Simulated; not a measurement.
# LiF (Fm-3m): Ca_Li, q = 0

Aim: the structure, spin and electronic states of Ca_Li in LiF (Fm-3m) with charge 0. The model is a cell of 54 host atoms with 1 Li taken out and 1 Ca put in.

Program: an electronic-structure code. Level of theory: plane-wave PAW DFT, PBEsol; relaxation and single points of a defect supercell. Results are calculated unless marked as measured.

**1. Starting point**

The cell holds 54 atoms: 26 Li, 27 F and 1 Ca. Cell: a = 8.499 Å, b = 8.499 Å, c = 8.499 Å, α = 60.0°, β = 60.0°, γ = 60.0°. It derives from LiF (space group Fm-3m). Nearest the centre at fractional (0.667, 0.667, 0.333): Ca51 at 0.00 Å, F28 at 2.00 Å, F34 at 2.00 Å, F32 at 2.00 Å, F44 at 2.00 Å, F46 at 2.00 Å, F50 at 2.00 Å, Li13 at 2.83 Å.

Known beforehand: the electronic dielectric constant, 2.09, and the static one, 9.46, from a response run on this crystal (DFPT, PBEsol) at that run's own cell.

The cell's shortest repeat is 8.5 Å.

The run is spin-polarised, with the moment locked to 1 μB.

**2. Geometry, PBEsol**

Random displacements of about 0.05 Å break the site symmetry at the start, so that the relaxation can reach a distorted minimum if there is one. Forces are taken at one point at (¼, ¼, ¼). The electron count is odd, so at least one spin is unpaired; this run locks the moment at 1 μB.

q0_M1.relax/input.yaml reads:

```yaml
crystal:
  lattice:
    - [0.0, 6.00988155, 6.00988155]
    - [6.00988155, 0.0, 6.00988155]
    - [6.00988155, 6.00988155, 0.0]
  atoms:
    - { symbol: Li, position: [0.0, 0.0, 0.0] }
    - { symbol: F, position: [0.16666667, 0.16666667, 0.16666667] }
    - { symbol: Li, position: [0.0, 0.0, 0.33333333] }
    - { symbol: F, position: [0.16666667, 0.16666667, 0.5] }
    - { symbol: Li, position: [0.0, 0.0, 0.66666667] }
    - { symbol: F, position: [0.16666667, 0.16666667, 0.83333333] }
    - { symbol: Li, position: [0.0, 0.33333333, 0.0] }
    - { symbol: F, position: [0.16666667, 0.5, 0.16666667] }
    - { symbol: Li, position: [0.0, 0.33333333, 0.33333333] }
    - { symbol: F, position: [0.16666667, 0.5, 0.5] }
    - { symbol: Li, position: [0.0, 0.33333333, 0.66666667] }
    - { symbol: F, position: [0.16666667, 0.5, 0.83333333] }
    - { symbol: Li, position: [0.0, 0.66666667, 0.0] }
    - { symbol: F, position: [0.16666667, 0.83333333, 0.16666667] }
    - { symbol: Li, position: [0.0, 0.66666667, 0.33333333] }
    - { symbol: F, position: [0.16666667, 0.83333333, 0.5] }
    - { symbol: Li, position: [0.0, 0.66666667, 0.66666667] }
    - { symbol: F, position: [0.16666667, 0.83333333, 0.83333333] }
    - { symbol: Li, position: [0.33333333, 0.0, 0.0] }
    - { symbol: F, position: [0.5, 0.16666667, 0.16666667] }
    - { symbol: Li, position: [0.33333333, 0.0, 0.33333333] }
    - { symbol: F, position: [0.5, 0.16666667, 0.5] }
    - { symbol: Li, position: [0.33333333, 0.0, 0.66666667] }
    - { symbol: F, position: [0.5, 0.16666667, 0.83333333] }
    - { symbol: Li, position: [0.33333333, 0.33333333, 0.0] }
    - { symbol: F, position: [0.5, 0.5, 0.16666667] }
    - { symbol: Li, position: [0.33333333, 0.33333333, 0.33333333] }
    - { symbol: F, position: [0.5, 0.5, 0.5] }
    - { symbol: Li, position: [0.33333333, 0.33333333, 0.66666667] }
    - { symbol: F, position: [0.5, 0.5, 0.83333333] }
    - { symbol: Li, position: [0.33333333, 0.66666667, 0.0] }
    - { symbol: F, position: [0.5, 0.83333333, 0.16666667] }
    - { symbol: Li, position: [0.33333333, 0.66666667, 0.33333333] }
    - { symbol: F, position: [0.5, 0.83333333, 0.5] }
    - { symbol: Li, position: [0.33333333, 0.66666667, 0.66666667] }
    - { symbol: F, position: [0.5, 0.83333333, 0.83333333] }
    - { symbol: Li, position: [0.66666667, 0.0, 0.0] }
    - { symbol: F, position: [0.83333333, 0.16666667, 0.16666667] }
    - { symbol: Li, position: [0.66666667, 0.0, 0.33333333] }
    - { symbol: F, position: [0.83333333, 0.16666667, 0.5] }
    - { symbol: Li, position: [0.66666667, 0.0, 0.66666667] }
    - { symbol: F, position: [0.83333333, 0.16666667, 0.83333333] }
    - { symbol: Li, position: [0.66666667, 0.33333333, 0.0] }
    - { symbol: F, position: [0.83333333, 0.5, 0.16666667] }
    - { symbol: Li, position: [0.66666667, 0.33333333, 0.33333333] }
    - { symbol: F, position: [0.83333333, 0.5, 0.5] }
    - { symbol: Li, position: [0.66666667, 0.33333333, 0.66666667] }
    - { symbol: F, position: [0.83333333, 0.5, 0.83333333] }
    - { symbol: Li, position: [0.66666667, 0.66666667, 0.0] }
    - { symbol: F, position: [0.83333333, 0.83333333, 0.16666667] }
    - { symbol: Ca, position: [0.66666667, 0.66666667, 0.33333333] }
    - { symbol: F, position: [0.83333333, 0.83333333, 0.5] }
    - { symbol: Li, position: [0.66666667, 0.66666667, 0.66666667] }
    - { symbol: F, position: [0.83333333, 0.83333333, 0.83333333] }
  host:
    repeats: [3, 3, 3]
    atoms:
      - { symbol: Li, position: [0.0, 0.0, 0.0] }
      - { symbol: F, position: [0.5, 0.5, 0.5] }
basis:
  ecutwfc: 420
  xc_grid: 2
hamiltonian:
  xc: pbesol
  pseudopotentials: { kind: paw, paw: { folder: soft_1 }, xc_functional: pbe }
kpoints:
  mp_grid: { grid: [1, 1, 1], shift: [0.25, 0.25, 0.25] }
magnetization:
  spin_polarized: true
  initial_magnetization: 1
  spin_locking: { lock_magnetization: hard }
scf:
  occupations: { method: fixed }
  max_iter: 80
output:
  forces: true
  charged_corrections:
    epsilon: 2.09
    static_epsilon: 9.46
    defect_position: [0.666667, 0.666667, 0.333333]
relax:
  f_tol: 0.02
  max_steps: 80
  random_displacement: { amplitude: 0.05, seed: 8676 }
checkpoint:
  write: "../q0_M1.relax.run"
  compress: false
  write_wavefunctions: true
  write_every: 100000
```

Launch:

```bash
$ dft run input.yaml --threads 4 --pin off --max-ram 7536MiB --backend cpu --events-out ev --progress --plain --runs-dir out
```

Numbers of over 12 decimals in the logs are rounded to 6 here.

Output:

```text
[... repeated set-up lines and file paths are left out, and long positions are rounded to six places ...]
Engine: dft, aarch64-unknown-linux-gnu
Pseudopotentials: kind: paw
Pseudopotential: Li, paw, valence charge 3, recommended cutoff 420 eV (normal), soft_1/Li.paw
Pseudopotential: F, paw, valence charge 7, recommended cutoff 420 eV (normal), soft_1/F.paw
Pseudopotential: Ca, paw, valence charge 10, recommended cutoff 420 eV (normal), soft_1/Ca.paw
Functional definition: PBEsol
  exchange = pbesol_x
  correlation = pbesol_c
Crystal: 54 atoms, lattice volume = 434.138 Å³
Basis set: ecut = 420 eV, 8441 PW (Γ), exchange–correlation on 120×120×120 points (8 copies of the dense FFT grid, shifted against one another)
Bands: 193, of which v1, the nominal top of the filled ones, is band 139 counted from 1 (138 counted from 0)
Symmetry: 1 space group operations
k-points: 1
Non-local potential: Li, projectors of the file, l = 0: 3, l = 1: 2, l = 2: 1
Non-local potential: F, projectors of the file, l = 0: 2, l = 1: 2, l = 2: 1
Non-local potential: Ca, projectors of the file, l = 0: 3, l = 1: 2, l = 2: 2
PAW form: soft (Blöchl's): semilocal exchange-correlation on the pseudo side does not see the compensation charge
PAW frozen core: F, regenerated for the run's functional, and the local potential with it (the file was generated under x = pbe(κ = 0.804, μ = 0.219515), c = pbe(β = 0.066725))
PAW frozen core: Ca, regenerated for the run's functional, and the local potential with it (the file was generated under x = pbe(κ = 0.804, μ = 0.219515), c = pbe(β = 0.066725))
PAW one-centre angular grid: Li, 110 points (default); XC on 64 Gauss nodes
PAW one-centre angular grid: F, 110 points (default); XC on 64 Gauss nodes
PAW one-centre angular grid: Ca, 110 points (default); XC on 64 Gauss nodes
Initial density: superposition of atomic densities (chi_scale 0.1, normalization cell, long waves kept (reshape's long-wave potential 0.31 eV rms))
Starting moments: Σ|m| = 1 μB on 54 of 54 sites
Initial wavefunctions: pseudopotential atomic-orbital guess
Functional: x = pbesol(κ = 0.804, μ = 0.123457), c = pbesol(β = 0.046)
SCF iter   1: F=—  HF=-28773.330556 eV  |F-HF|=—  |Δ(HF+E_count)|=         —  Δρ=5.47e-2 (↑5.47e-2 ↓4.42e-2)  dr2=5.76e1  dr2_m=4.55e-1  M=1.000 μB ∫|m|=1.044 μB  β_m=0.30  ethr=3.10e-3  ⟨swp⟩=6.0  Hψ=1180  notcnv=0  defer=104
preconditioner: auto → Resta (q_TF=auto, 2.531 Å⁻¹)  ε∞=2.9  [insulator: Δε(μ)=0.016 eV  Ē_g=19.242 eV  n_scr=112 (ndim 8)  ℏωp=26.3 eV  f_vac=0.000  ε∞_Penn≈2.9]
spin=Collinear: Resta preconditioning applied to the charge; magnetization (m = ρ↑ − ρ↓) channel mixes plain (no charge-response kernel on spin).
SCF iter   2: F=—  HF=-28762.579922 eV  |F-HF|=—  |Δ(HF+E_count)|=    1.08e1  Δρ=2.80e-2 (↑2.80e-2 ↓2.41e-2)  dr2=1.48e1  dr2_m=1.58e-1  M=1.000 μB ∫|m|=1.031 μB  β_m=0.42  ethr=3.10e-3  ⟨swp⟩=4.0  Hψ=802  notcnv=0  defer=104
SCF iter   3: F=—  HF=-28761.406006 eV  |F-HF|=—  |Δ(HF+E_count)|=    1.17e0  Δρ=1.44e-2 (↑1.44e-2 ↓1.13e-2)  dr2=1.28e0  dr2_m=1.67e-1  M=1.000 μB ∫|m|=1.018 μB  β_m=0.48  ethr=3.10e-3  ⟨swp⟩=4.5  Hψ=685  notcnv=0  defer=103
SCF iter   4: F=—  HF=-28761.481665 eV  |F-HF|=—  |Δ(HF+E_count)|=   7.57e-2  Δρ=7.56e-3 (↑7.56e-3 ↓6.55e-3)  dr2=4.21e-1  dr2_m=4.30e-2  M=1.000 μB ∫|m|=1.016 μB  β_m=0.71  ethr=4.63e-4  ⟨swp⟩=4.0  Hψ=623  notcnv=0  defer=105
SCF iter   5: F=—  HF=-28761.572736 eV  |F-HF|=—  |Δ(HF+E_count)|=   9.11e-2  Δρ=2.04e-3 (↑2.04e-3 ↓1.72e-3)  dr2=4.08e-2  dr2_m=3.22e-3  M=1.000 μB ∫|m|=1.032 μB  β_m=0.64  ethr=1.52e-4  ⟨swp⟩=5.5  Hψ=594  notcnv=0  defer=105
SCF iter   6: F=—  HF=-28761.567676 eV  |F-HF|=—  |Δ(HF+E_count)|=   5.06e-3  Δρ=1.23e-3 (↑1.23e-3 ↓5.30e-4)  dr2=9.16e-3  dr2_m=1.54e-3  M=1.000 μB ∫|m|=1.033 μB  β_m=0.77  ethr=1.47e-5  ⟨swp⟩=4.0  Hψ=550  notcnv=0  defer=105
SCF iter   7: F=—  HF=-28761.568589 eV  |F-HF|=—  |Δ(HF+E_count)|=   9.12e-4  Δρ=3.17e-4 (↑3.17e-4 ↓1.95e-4)  dr2=8.71e-4  dr2_m=9.94e-5  M=1.000 μB ∫|m|=1.032 μB  β_m=0.82  ethr=3.31e-6  ⟨swp⟩=4.5  Hψ=571  notcnv=0  defer=105
SCF iter   8: F=—  HF=-28761.568654 eV  |F-HF|=—  |Δ(HF+E_count)|=   6.50e-5  Δρ=7.85e-5 (↑7.85e-5 ↓5.13e-5)  dr2=4.42e-5  dr2_m=4.96e-6  M=1.000 μB ∫|m|=1.032 μB  β_m=0.85  ethr=3.14e-7  ⟨swp⟩=3.0  Hψ=574  notcnv=0  defer=105
SCF iter   9: F=—  HF=-28761.568663 eV  |F-HF|=—  |Δ(HF+E_count)|=   9.43e-6  Δρ=4.32e-5 (↑4.32e-5 ↓3.59e-5)  dr2=1.46e-5  dr2_m=6.25e-7  M=1.000 μB ∫|m|=1.032 μB  β_m=0.73  ethr=3.61e-9  ⟨swp⟩=5.0  Hψ=900  notcnv=0
SCF iter  10: F=—  HF=-28761.568661 eV  |F-HF|=—  |Δ(HF+E_count)|=   2.18e-6  Δρ=7.28e-6 (↑7.28e-6 ↓5.44e-6)  dr2=4.86e-7  dr2_m=5.62e-8  M=1.000 μB ∫|m|=1.032 μB  β_m=0.87  ethr=3.61e-9  ⟨swp⟩=4.0  Hψ=898  notcnv=0
SCF iter  11: F=-28761.568661 eV  HF=-28761.568661 eV  |F-HF|=1.39e-8  |Δ(HF+E_count)|=   5.42e-8  Δρ=1.64e-6 (↑1.64e-6 ↓1.43e-6)  dr2=3.24e-8  dr2_m=3.32e-10  M=1.000 μB ∫|m|=1.032 μB  ethr=1.75e-10  ⟨swp⟩=2.5  Hψ=674  notcnv=0
SCF 1 converged in 11 iterations: F = -28761.568661 eV  dr2 = 3.24e-8
  greatest PAW one-centre occupation: 1.000 electrons in one spin orbital (limit 2), on the Li atom at site 34 (counted from 0), in its partial waves of l = 0
relax step   1: F+E_penalty+E_count = -28761.56866086 eV  Δ(F+E_penalty+E_count) = +0.000e0 eV  max|allowed force component| = 3.137e0 eV/Å  Δτ_max = 0.0000 Å  (11 SCF iters, dr2 threshold 1.00e-5 eV, accepted)
[... the SCF cycles and remarks between the steps are left out from here to the last step ...]
relax step   2: F+E_penalty+E_count = -28762.78774941 eV  Δ(F+E_penalty+E_count) = -1.219e0 eV  max|allowed force component| = 1.336e0 eV/Å  Δτ_max = 0.0976 Å  (6 SCF iters, dr2 threshold 1.00e-4 eV, accepted)
relax step   3: F+E_penalty+E_count = -28763.28693831 eV  Δ(F+E_penalty+E_count) = -4.992e-1 eV  max|allowed force component| = 5.343e-1 eV/Å  Δτ_max = 0.1033 Å  (7 SCF iters, dr2 threshold 1.00e-4 eV, accepted)
relax step   4: F+E_penalty+E_count = -28763.41727948 eV  Δ(F+E_penalty+E_count) = -1.303e-1 eV  max|allowed force component| = 4.988e-1 eV/Å  Δτ_max = 0.2000 Å  (7 SCF iters, dr2 threshold 4.57e-5 eV, accepted)
relax step   5: F+E_penalty+E_count = -28763.52459049 eV  Δ(F+E_penalty+E_count) = -1.073e-1 eV  max|allowed force component| = 1.372e-1 eV/Å  Δτ_max = 0.0984 Å  (6 SCF iters, dr2 threshold 3.98e-5 eV, accepted)
relax step   6: F+E_penalty+E_count = -28763.50403195 eV  Δ(F+E_penalty+E_count) = +2.056e-2 eV  max|allowed force component| = 4.293e-1 eV/Å  Δτ_max = 0.0852 Å  (9 SCF iters, dr2 threshold 1.42e-6 eV, rejected (line search))
relax step   7: F+E_penalty+E_count = -28763.54991086 eV  Δ(F+E_penalty+E_count) = -2.532e-2 eV  max|allowed force component| = 7.344e-2 eV/Å  Δτ_max = 0.0418 Å  (9 SCF iters, accepted)
relax step   8: F+E_penalty+E_count = -28763.56017909 eV  Δ(F+E_penalty+E_count) = -1.027e-2 eV  max|allowed force component| = 8.665e-2 eV/Å  Δτ_max = 0.0562 Å  (9 SCF iters, dr2 threshold 4.08e-7 eV, accepted)
relax step   9: F+E_penalty+E_count = -28763.57571524 eV  Δ(F+E_penalty+E_count) = -1.554e-2 eV  max|allowed force component| = 1.138e-1 eV/Å  Δτ_max = 0.0885 Å  (9 SCF iters, dr2 threshold 2.15e-6 eV, accepted)
relax step  10: F+E_penalty+E_count = -28763.59171911 eV  Δ(F+E_penalty+E_count) = -1.600e-2 eV  max|allowed force component| = 6.738e-2 eV/Å  Δτ_max = 0.0313 Å  (6 SCF iters, dr2 threshold 1.30e-5 eV, accepted)
relax step  11: F+E_penalty+E_count = -28763.56694784 eV  Δ(F+E_penalty+E_count) = +2.477e-2 eV  max|allowed force component| = 1.475e-1 eV/Å  Δτ_max = 0.0876 Å  (8 SCF iters, dr2 threshold 1.59e-6 eV, rejected (line search))
relax step  12: F+E_penalty+E_count = -28763.59822466 eV  Δ(F+E_penalty+E_count) = -6.506e-3 eV  max|allowed force component| = 5.709e-2 eV/Å  Δτ_max = 0.0426 Å  (9 SCF iters, accepted)
relax step  13: F+E_penalty+E_count = -28763.60154545 eV  Δ(F+E_penalty+E_count) = -3.321e-3 eV  max|allowed force component| = 3.143e-2 eV/Å  Δτ_max = 0.0304 Å  (7 SCF iters, dr2 threshold 1.14e-6 eV, accepted)
relax step  14: F+E_penalty+E_count = -28763.60212772 eV  Δ(F+E_penalty+E_count) = -5.823e-4 eV  max|allowed force component| = 2.402e-2 eV/Å  Δτ_max = 0.0123 Å  (7 SCF iters, accepted)
SCF iter   1: F=—  HF=-28763.601921 eV  |F-HF|=—  |Δ(HF+E_count)|=         —  Δρ=1.94e-4 (↑1.90e-4 ↓1.94e-4)  dr2=1.93e-4  dr2_m=5.45e-6  M=1.000 μB ∫|m|=1.022 μB  β_m=0.30  ethr=1.22e-6  ⟨swp⟩=5.0  Hψ=726  notcnv=0  defer=105
SCF iter   2: F=—  HF=-28763.601927 eV  |F-HF|=—  |Δ(HF+E_count)|=   5.15e-6  Δρ=1.36e-4 (↑1.32e-4 ↓1.36e-4)  dr2=9.35e-5  dr2_m=2.71e-6  M=1.000 μB ∫|m|=1.022 μB  β_m=0.62  ethr=6.95e-8  ⟨swp⟩=1.0  Hψ=402  notcnv=0  defer=104
SCF iter   3: F=—  HF=-28763.602555 eV  |F-HF|=—  |Δ(HF+E_count)|=   6.29e-4  Δρ=1.60e-5 (↑1.56e-5 ↓1.60e-5)  dr2=3.52e-6  dr2_m=3.06e-8  M=1.000 μB ∫|m|=1.022 μB  β_m=0.65  ethr=3.38e-8  ⟨swp⟩=2.0  Hψ=507  notcnv=0  defer=100
SCF iter   4: F=—  HF=-28763.602555 eV  |F-HF|=—  |Δ(HF+E_count)|=   1.55e-7  Δρ=6.65e-6 (↑6.65e-6 ↓6.61e-6)  dr2=4.90e-7  dr2_m=4.19e-9  M=1.000 μB ∫|m|=1.023 μB  β_m=0.69  ethr=1.27e-9  ⟨swp⟩=2.0  Hψ=501  notcnv=0  defer=100
iter 5 did not close the SCF: its close was put off for a magnetic moment that had not settled (scf_convergence_deferred on its scf_iter line)
SCF iter   5: F=-28763.602555 eV  HF=-28763.602555 eV  |F-HF|=9.69e-9  |Δ(HF+E_count)|=   1.23e-8  Δρ=2.14e-6 (↑2.03e-6 ↓2.14e-6)  dr2=4.89e-8  dr2_m=1.18e-9  M=1.000 μB ∫|m|=1.023 μB  β_m=0.82  ethr=3.61e-11  ⟨swp⟩=3.0  Hψ=948  notcnv=0
SCF iter   6: F=-28763.602555 eV  HF=-28763.602555 eV  |F-HF|=5.42e-10  |Δ(HF+E_count)|=   2.05e-8  Δρ=4.90e-7 (↑4.54e-7 ↓4.90e-7)  dr2=2.79e-9  dr2_m=3.97e-11  M=1.000 μB ∫|m|=1.023 μB  ethr=1.77e-11  ⟨swp⟩=1.0  Hψ=957  notcnv=0
SCF 15 converged in 6 iterations: F = -28763.602555 eV  dr2 = 2.79e-9
relax step  15: F+E_penalty+E_count = -28763.60255511 eV  Δ(F+E_penalty+E_count) = -4.274e-4 eV  max|allowed force component| = 3.393e-3 eV/Å  Δτ_max = 0.0054 Å  (6 SCF iters, accepted)
NSCF: frozen V_eff on 1 k-points
the band table was solved once a step of the walk had ended and its energy, with any forces and stress, was formed, with the checks that follow a solve (1865 applications of the Hamiltonian). They found nothing against the state; [...]
SCF converged after 6 iterations
Stability checked in part: among states of this total moment the steps that led to this state did not find it unstable. No probe was made; neither looks for a lower state of another moment (fixed_total_moment; see scf.lower_state_search)
Magnetization: 1.0000 μB (139.0000 up, 138.0000 down)
Absolute magnetization: 1.0243 μB (∫|ρ↑−ρ↓|, with the PAW one-centre terms)
Spin contamination: 0.0011 ħ² per cell (⟨S²⟩ above its minimum at these occupations)
Per-site moments (μB) at R_I (Å): [(0.000405569, 0.761486), (0.00032824, 0.789819), (0.00063485, 0.818482), [... 51 left out ...]
Free energy (F): -28763.602555 eV
Harris-Foulkes:  -28763.602555 eV  (|F-HF|=5.42e-10)
Internal energy: -28763.602555 eV  (E = F + TS)
E sigma→0 (E₀):  -28763.602555 eV
Fermi energy:    9.642908 (↑ 9.642908, ↓ 1.637557) eV
--- Per-component energies (eV) ---
  E_band       = -3083.499278
  E_kinetic    = 6082.716811
  E_local      = -17883.332642  (includes V_loc(G=0)·N_el)
  E_nonlocal   = 1954.324714
  E_hartree    = 6191.661392
  E_xc         = -2441.218606
  E_vxc        = -3148.603667  (∫ρ·V_xc dr)
  E_paw        = -6788.072477  (= ΣΔE_a)
  E_vpaw       = -2471.953315  (= ΣTr[D̂ρ^β])
  E_aug_tail   = 0.025905  (compensation charges beyond the density's cutoff)
  E_ewald      = -15880.972398
  E_core_change = 1.264746  (= ΣΔE_core)
  E_smearing   = -0.000000  (= −TS)
  E_closure    = -0.000000  (closes the sum)
  Σ components = -28763.602555   (vs F -28763.602555, Δ=0.00e0)
--- Forces (eV/Å), atoms counted from 1 ---
  atom   1  Li    -0.00004453    -0.00091422     0.00071495
  atom   2  F     -0.00135116     0.00010300     0.00077152
  [... 25 atoms left out ...]
  atom  28  F     -0.00080464    -0.00021939    -0.00048369
  [... 3 atoms left out ...]
  atom  32  F     -0.00003506    -0.00051110    -0.00059109
  [... 1 atom left out ...]
  atom  34  F      0.00088407     0.00060119     0.00114697
  atom  35  Li    -0.00166576    -0.00152069     0.00154357
  [... 8 atoms left out ...]
  atom  44  F      0.00239542     0.00007290     0.00000293
  [... 1 atom left out ...]
  atom  46  F      0.00113158    -0.00339269    -0.00107188
  atom  47  Li    -0.00080399    -0.00028474     0.00047711
  [... 2 atoms left out ...]
  atom  50  F      0.00094482    -0.00064111    -0.00288652
  atom  51  Ca    -0.00032251     0.00269544     0.00209496
  [... 1 atom left out ...]
  atom  53  Li    -0.00073423     0.00008506     0.00006151
  [... 1 atom left out ...]
  max |Σ_I F_I| component: 1.43e-5 eV/Å
--- Band table (eV) ---
  k-point 0 ↑: bands = ["-38.8060", "-38.7926", "-38.7881", "-38.7369", [... 185 left out ...] "18.6695", "18.9075", "18.9173", "19.1223"]
  k-point 0 ↓: bands = ["-38.8008", "-38.7872", "-38.7824", "-38.7352", [... 185 left out ...] "18.7428", "18.9505", "18.9899", "19.2658"]
--- Relaxed structure (15 steps of the walk, 13 accepted, 0 SCFs on fresh bases) ---
  F+E_penalty+E_count = -28763.60255511 eV   max|allowed force component| = 3.393e-3 eV/Å
  atoms:
    - { symbol: Li, position: [-0.001131, 0.004988, -0.000830] }
    - { symbol: F, position: [0.166022, 0.166431, 0.167264] }
    [... 25 atoms left out ...]
    - { symbol: F, position: [0.492183, 0.483966, 0.512847] }
    [... 3 atoms left out ...]
    - { symbol: F, position: [0.492208, 0.845414, 0.151341] }
    [... 1 atom left out ...]
    - { symbol: F, position: [0.492346, 0.845440, 0.512908] }
    - { symbol: Li, position: [0.326028, 0.666357, 0.675854] }
    [... 8 atoms left out ...]
    - { symbol: F, position: [0.816207, 0.483522, 0.150921] }
    [... 1 atom left out ...]
    - { symbol: F, position: [0.817021, 0.484132, 0.550019] }
    - { symbol: Li, position: [0.665088, 0.322250, 0.681138] }
    [... 2 atoms left out ...]
    - { symbol: F, position: [0.816924, 0.882676, 0.151541] }
    - { symbol: Ca, position: [0.684815, 0.660659, 0.328041] }
    [... 1 atom left out ...]
    - { symbol: Li, position: [0.664866, 0.666375, 0.681151] }
    [... 1 atom left out ...]
```

The job ended after 93 s (4 threads of Arm Neoverse V2, shared host; peak memory 1.2 GiB).

Step by step:

```tsv
step	energy less that of the first step (eV)	largest force component (eV/Å)
1	0.0000	3.1367
2	-1.2191	1.3356
3	-1.7183	0.5343
4	-1.8486	0.4988
5	-1.9559	0.1372
6	-1.9354	0.4294
7	-1.9812	0.0734
8	-1.9915	0.0867
9	-2.0071	0.1138
10	-2.0231	0.0674
11	-1.9983	0.1475
12	-2.0296	0.0571
13	-2.0329	0.0314
14	-2.0335	0.0240
15	-2.0339	0.0034
```

Relaxation steps 6, 11 were tried and not accepted.

The atoms that moved most (Å, from the sites as typed, ahead of the random displacement, the mean shift of all atoms taken out):

```tsv
atom	dx	dy	dz	length
F44	-0.201	-0.202	-0.201	0.349
F50	0.198	-0.194	0.198	0.341
F46	0.198	0.199	-0.193	0.340
F8	-0.131	0.130	0.130	0.225
Li9	-0.098	0.097	0.056	0.148
Li13	-0.098	0.055	0.097	0.148
F34	0.143	0.028	0.027	0.148
F32	-0.027	-0.143	0.026	0.148
```

The largest force component ends at 0.0034 eV/Å, within the tolerance of 0.02 eV/Å. The energy fell by 2.03 eV, counted from the randomly displaced start.

Neighbours of Ca51 at the end:

```tsv
atom	distance (Å)
F50	2.162
F46	2.163
F44	2.164
F32	2.221
F28	2.221
F34	2.222
Li15	2.860
Li13	2.865
Li9	2.865
```

(Part 1 of 2 ends here.)

[Logs are printed without paths, hosts, clocks, repeated set-up lines and the standing remarks that a program may print on its own settings, such as how far it seeks lower states.]

[Hosts, paths, dates, database ids (printed as entryN), source tags and the programs' standing remarks are cut or masked in the printed files.]

[A defect's name tells the site on which it was built; relaxed atoms can leave that site.]

[For some hosts the program warned that the k-mesh of the response run may be too coarse for force constants and the static dielectric constant; such warnings are not shown here.]
